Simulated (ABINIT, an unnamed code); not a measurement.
# Converging GW for SrCl2 (Fm-3m) in ABINIT, part 2 of 2

Wanted: a converged G0W0 gap of SrCl2 (Fm-3m), or an estimate of the limit.

ABINIT 10.8.3.22 (patched build); PBE and many-body steps on it, plane waves. Known limits of the many-body steps: not at the basis limit; no spin-orbit coupling; coarse k mesh.

So far. Step 3 (Screening, 2×2×2 mesh, 29 bands, screening to 62.6 eV): Local fields lower ε∞ by 14 %. On a Γ-centred mesh this coarse the value itself is usually too large, while a short band sum pulls it down. Step 4 (29 bands, 62.6 eV): The gap on the mesh goes from 5.34 eV to 7.30 eV, a correction of +1.96 eV.

### 6. 68 bands, 114.3 eV

This step: G0W0 on PBE, plane waves, norm-conserving pseudopotentials.

run.abi reads:

```
acell 3*1.0 Angstrom
rprim 
  -0.000000000000 3.488350000000 3.488350000000
  3.488350000000 0.000000000000 3.488350000000
  3.488350000000 3.488350000000 -0.000000000000
ntypat 2
znucl 38 17
natom 3
typat 1 2 2
xred 
  0.000000000000 0.000000000000 0.000000000000
  0.250000000000 0.250000000000 0.250000000000
  0.750000000000 0.750000000000 0.750000000000
pp_dirpath "pseudos"
pseudos "Sr.upf, Cl.upf"
ecut 28
ngkpt 2 2 2
nshiftk 1
shiftk 0 0 0
kptopt 1
chksymbreak 0
istwfk *1
occopt 1
irdwfk 1
optdriver 4
nband 68
gwcalctyp 0
ecutsigx 28
symsigma 1
nkptgw 2
kptgw 
  0.5000000000 0.5000000000 0.0000000000
  0.0000000000 0.0000000000 0.0000000000
bdgw 
  10 14
  10 15
ecuteps 4.2
irdscr 1
ppmodel 1
indata_prefix "in"
outdata_prefix "out"
tmpdata_prefix "tmp"
```

Run with:

```
$ abinit run.abi > log
```

Numbers of over 12 decimals in the logs are rounded to 6 here.

Log:

```text
.Version 10.8.3.22 of ABINIT. v10.8.2 released Aug 2026.

 Symmetries : space group Fm -3 m (#225); Bravais cF (face-center cubic)
[... echo of the input left out ...]
== DATASET  1 ==================================================================
-   mpi_nproc: 1, omp_nthreads: -1 (-1 if OMP is not activated)

--- !DatasetInfo
iteration_state: {dtset: 1, }
dimensions: {natom: 3, nkpt: 3, mband: 68, nsppol: 1, nspinor: 1, nspden: 1, mpw: 4088, }
cutoff_energies: {ecut:  28.0, pawecutdg:  -1.0, }
electrons: {nelect:   2.40000000E+01, charge:   0.00000000E+00, occopt:   1.00000000E+00, tsmear:   1.00000000E-02, }

 SIGMA: Calculation of the GW corrections

 Based on a program developped by R.W. Godby, V. Olevano, G. Onida, and L. Reining.
 Incorporated in ABINIT by V. Olevano, G.-M. Rignanese, and M. Torrent.
.Using double precision arithmetic ; gwpc =  8

[... cell and pseudopotentials left out ...]
--------------------------------------------------------------------------------

 ==== K-mesh for the wavefunctions ====
 Number of points in the irreducible wedge :     3
[... list of points left out ...]
 Together with 48 symmetry operations and time-reversal symmetry
 yields     8 points in the full Brillouin Zone.

 ==== Q-mesh for screening function ====
 Number of points in the irreducible wedge :     3
[... list of points left out ...]
 Together with 48 symmetry operations and time-reversal symmetry
 yields     8 points in the full Brillouin Zone.

 vcoul_init : cutoff-mode = AUXILIARY_FUNCTION
 q-points for optical limit:   1
     1)      0.000010    0.000020    0.000030
 setmesh: FFT mesh size selected  =    45x   45x   45
          total number of points  =        91125

 Number of electrons calculated from density =   24.0000; Expected =   24.0000
[...]
number of omega for Sigma on real axis              0
 max omega for Sigma on real axis  [eV]           0.00
 zcut for avoiding poles [eV]                     0.10

 EPSILON^-1 parameters (SCR file):
 dimension of the eps^-1 matrix on file            259
 dimension of the eps^-1 matrix used               259
 number of plane-waves for wavefunctions          4015
 number of bands                                    68
 number of q-points in IBZ                           3
 number of frequencies                               2
 number of real frequencies                          1
 number of imag frequencies                          1

 matrix elements of self-energy operator (all in [eV])

 Perturbative Calculation

--- !SelfEnergy_ee
iteration_state: {dtset: 1, }
kpoint     : [   0.500,    0.500,    0.000, ]
spin       : 1
KS_gap     :    5.512
QP_gap     :    7.830
Delta_QP_KS:    2.318
data: !SigmaeeData |
     Band     E0 <VxcDFT>   SigX SigC(E0)      Z dSigC/dE  Sig(E)    E-E0       E
       10   1.271 -14.390 -18.136   2.509   0.812  -0.232 -15.394  -1.004   0.267
       11   1.271 -14.390 -18.136   2.509   0.812  -0.232 -15.394  -1.004   0.267
       12   1.668 -14.805 -18.519   2.521   0.811  -0.232 -15.773  -0.968   0.699
[...]
--- !SelfEnergy_ee
iteration_state: {dtset: 1, }
kpoint     : [   0.000,    0.000,    0.000, ]
spin       : 1
KS_gap     :    5.677
QP_gap     :    7.662
Delta_QP_KS:    1.985
data: !SigmaeeData |
     Band     E0 <VxcDFT>   SigX SigC(E0)      Z dSigC/dE  Sig(E)    E-E0       E
[...]
14   7.776  -9.730  -4.691  -2.946   0.860  -0.163  -7.930   1.800   9.575
       15   7.776  -9.730  -4.691  -2.946   0.860  -0.163  -7.930   1.800   9.575

== END DATASET(S) ==============================================================
================================================================================

 -outvars: echo values of variables after computation  --------
           etotal      0.0000000000E+00
            nband          68
             nkpt           3
          spgroup         225
 [... the other variables as echoed above ...]

 Calculation completed.
```

Numbers from this step:

| Item | Value |
| --- | --- |
| G0W0 gap on the points computed | 7.261 eV |
| starting gap on the mesh | 5.343 eV |
| k of the valence top | 0.5, 0.5, 0 |
| k of the conduction bottom | 0, 0, 0 |
| Z at the valence top | 0.811 |
| Z at the conduction bottom | 0.864 |
| least direct G0W0 gap on the computed points | 7.663 eV |

Against G0W0 in ABINIT (2×2×2 mesh, 29 bands, screening to 62.6 eV, Godby-Needs plasmon pole), the gap moves by −0.038 eV.

### 7. Screening, 2×2×2 mesh, 149 bands, screening to 176.9 eV

This step: RPA screening on PBE, plane waves, norm-conserving pseudopotentials.

Changes to run.abi since step 6:

```diff
@@ -24,17 +24,8 @@
 irdwfk 1
-optdriver 4
-nband 68
-gwcalctyp 0
-ecutsigx 28
-symsigma 1
-nkptgw 2
-kptgw 
-  0.5000000000 0.5000000000 0.0000000000
-  0.0000000000 0.0000000000 0.0000000000
-bdgw 
-  10 14
-  10 15
-ecuteps 4.2
-irdscr 1
-ppmodel 1
+optdriver 3
+nband 149
+ecuteps 6.5
+inclvkb 2
+awtr 1
+symchi 1
 indata_prefix "in"
```

Run with:

```
$ abinit run.abi > log
```

Log:

```text
.Version 10.8.3.22 of ABINIT. v10.8.2 released Aug 2026.

 Symmetries : space group Fm -3 m (#225); Bravais cF (face-center cubic)
[... echo of the input left out ...]
== DATASET  1 ==================================================================
-   mpi_nproc: 1, omp_nthreads: -1 (-1 if OMP is not activated)

--- !DatasetInfo
iteration_state: {dtset: 1, }
dimensions: {natom: 3, nkpt: 3, mband: 149, nsppol: 1, nspinor: 1, nspden: 1, mpw: 4088, }
cutoff_energies: {ecut:  28.0, pawecutdg:  -1.0, }
[...]
--------------------------------------------------------------------------------
[... chi0 elements left out ...]
 For q-point:  0.000010 0.000020 0.000030
  dielectric constant =   2.8656
  dielectric constant without local fields =   3.3738

  Average fulfillment of the sum rule on Im[epsilon] for q-point    1 :     77.27  [%]
[... wings left out ...]
  q-point number  2        q = ( 0.500000, 0.000000, 0.000000) [r.l.u.]
--------------------------------------------------------------------------------
[... chi0 elements left out ...]
  Average fulfillment of the sum rule on Im[epsilon] for q-point    2 :     81.21  [%]

 [... 1 further q-points ...]
```

Numbers from this step:

| Item | Value |
| --- | --- |
| ε∞ with local fields, on this mesh, along the program's q direction | 2.866 |
| the same without local fields | 3.374 |
| plasma frequency | 19.74 eV |
| plane waves in the screening matrix | 459 |

### 8. 149 bands, 176.9 eV

This step: G0W0 on PBE, plane waves, norm-conserving pseudopotentials.

Changes to run.abi since step 7:

```diff
@@ -24,8 +24,17 @@
 irdwfk 1
-optdriver 3
+optdriver 4
 nband 149
+gwcalctyp 0
+ecutsigx 28
+symsigma 1
+nkptgw 2
+kptgw 
+  0.5000000000 0.5000000000 0.0000000000
+  0.0000000000 0.0000000000 0.0000000000
+bdgw 
+  10 14
+  10 15
 ecuteps 6.5
-inclvkb 2
-awtr 1
-symchi 1
+irdscr 1
+ppmodel 1
 indata_prefix "in"
```

Run with:

```
$ abinit run.abi > log
```

Log:

```text
.Version 10.8.3.22 of ABINIT. v10.8.2 released Aug 2026.

 Symmetries : space group Fm -3 m (#225); Bravais cF (face-center cubic)
[... echo of the input left out ...]
== DATASET  1 ==================================================================
-   mpi_nproc: 1, omp_nthreads: -1 (-1 if OMP is not activated)

--- !DatasetInfo
iteration_state: {dtset: 1, }
dimensions: {natom: 3, nkpt: 3, mband: 149, nsppol: 1, nspinor: 1, nspden: 1, mpw: 4088, }
cutoff_energies: {ecut:  28.0, pawecutdg:  -1.0, }
[...]
Band     E0 <VxcDFT>   SigX SigC(E0)      Z dSigC/dE  Sig(E)    E-E0       E
[...]
14   7.776  -9.730  -4.691  -3.314   0.856  -0.168  -8.253   1.476   9.252
       15   7.776  -9.730  -4.691  -3.314   0.856  -0.168  -8.253   1.476   9.252

== END DATASET(S) ==============================================================
================================================================================

 -outvars: echo values of variables after computation  --------
           etotal      0.0000000000E+00
            nband         149
             nkpt           3
          spgroup         225
 [... the other variables as echoed above ...]

 Calculation completed.
```

This step gave:

- G0W0 gap on the points computed: 7.378 eV
- starting gap on the mesh: 5.343 eV
- k of the valence top: 0.5, 0.5, 0
- k of the conduction bottom: 0, 0, 0
- least direct G0W0 gap on the computed points: 7.768 eV

Against G0W0 in ABINIT (2×2×2 mesh, 68 bands, screening to 114.3 eV, Godby-Needs plasmon pole), the gap moves by +0.117 eV.

### 9. The runs together

```csv
run,mesh,bands,screening cutoff (eV),DFT gap (eV),gap on the mesh (eV),direct (eV),ε∞ used
"29 bands, 62.6 eV",2×2×2,29,62.6,5.343,7.299,7.729,2.84
"68 bands, 114.3 eV",2×2×2,68,114.3,5.343,7.261,7.663,2.86
"149 bands, 176.9 eV",2×2×2,149,176.9,5.343,7.378,7.768,2.87
```

### 10. Summary of results

| Property | Result |
| --- | --- |
| 29 bands, 62.6 eV | 7.299 eV |
| 68 bands, 114.3 eV | 7.261 eV |
| 149 bands, 176.9 eV | 7.378 eV |
| known limits | not at the basis limit; no spin-orbit coupling; coarse k mesh |

What this shows: From the first rung to the last the gap moves by +0.08 eV. The gap turns back along the series, so no limit is drawn from it. In the G0W0 runs levels were corrected at 2 k points alone, so a gap called «on the mesh» is the least over those, and an edge elsewhere would be missed. The 2×2×2 mesh is coarse for this cell, which bears on the long-range parts of exchange and screening. The many-body steps are scalar-relativistic: spin-orbit coupling is not in them.

[Paths, hosts, dates, memory and timing lines, banners, echoed tables and standing remarks are left out of the program output.]

[Logs are printed without paths, hosts, clocks, repeated set-up lines and the standing remarks that a program may print on its own settings, such as how far it seeks lower states.]

[Runs of the session that timed out or met a known fault of the program may be left out.]

[Hosts, paths, dates, database ids (printed as entryN), source tags and the programs' standing remarks are cut or masked in the printed files.]

[G0W0 gaps are taken among the corrected bands and points alone; a level outside them can change the order at an edge.]

[Where the unnamed code stands beside ABINIT at settings called matched, ABINIT's density can come from a denser mesh and the files from another edition; pairs whose starting gaps differed by over 0.03 eV were left out, so agreement reads better than it is.]
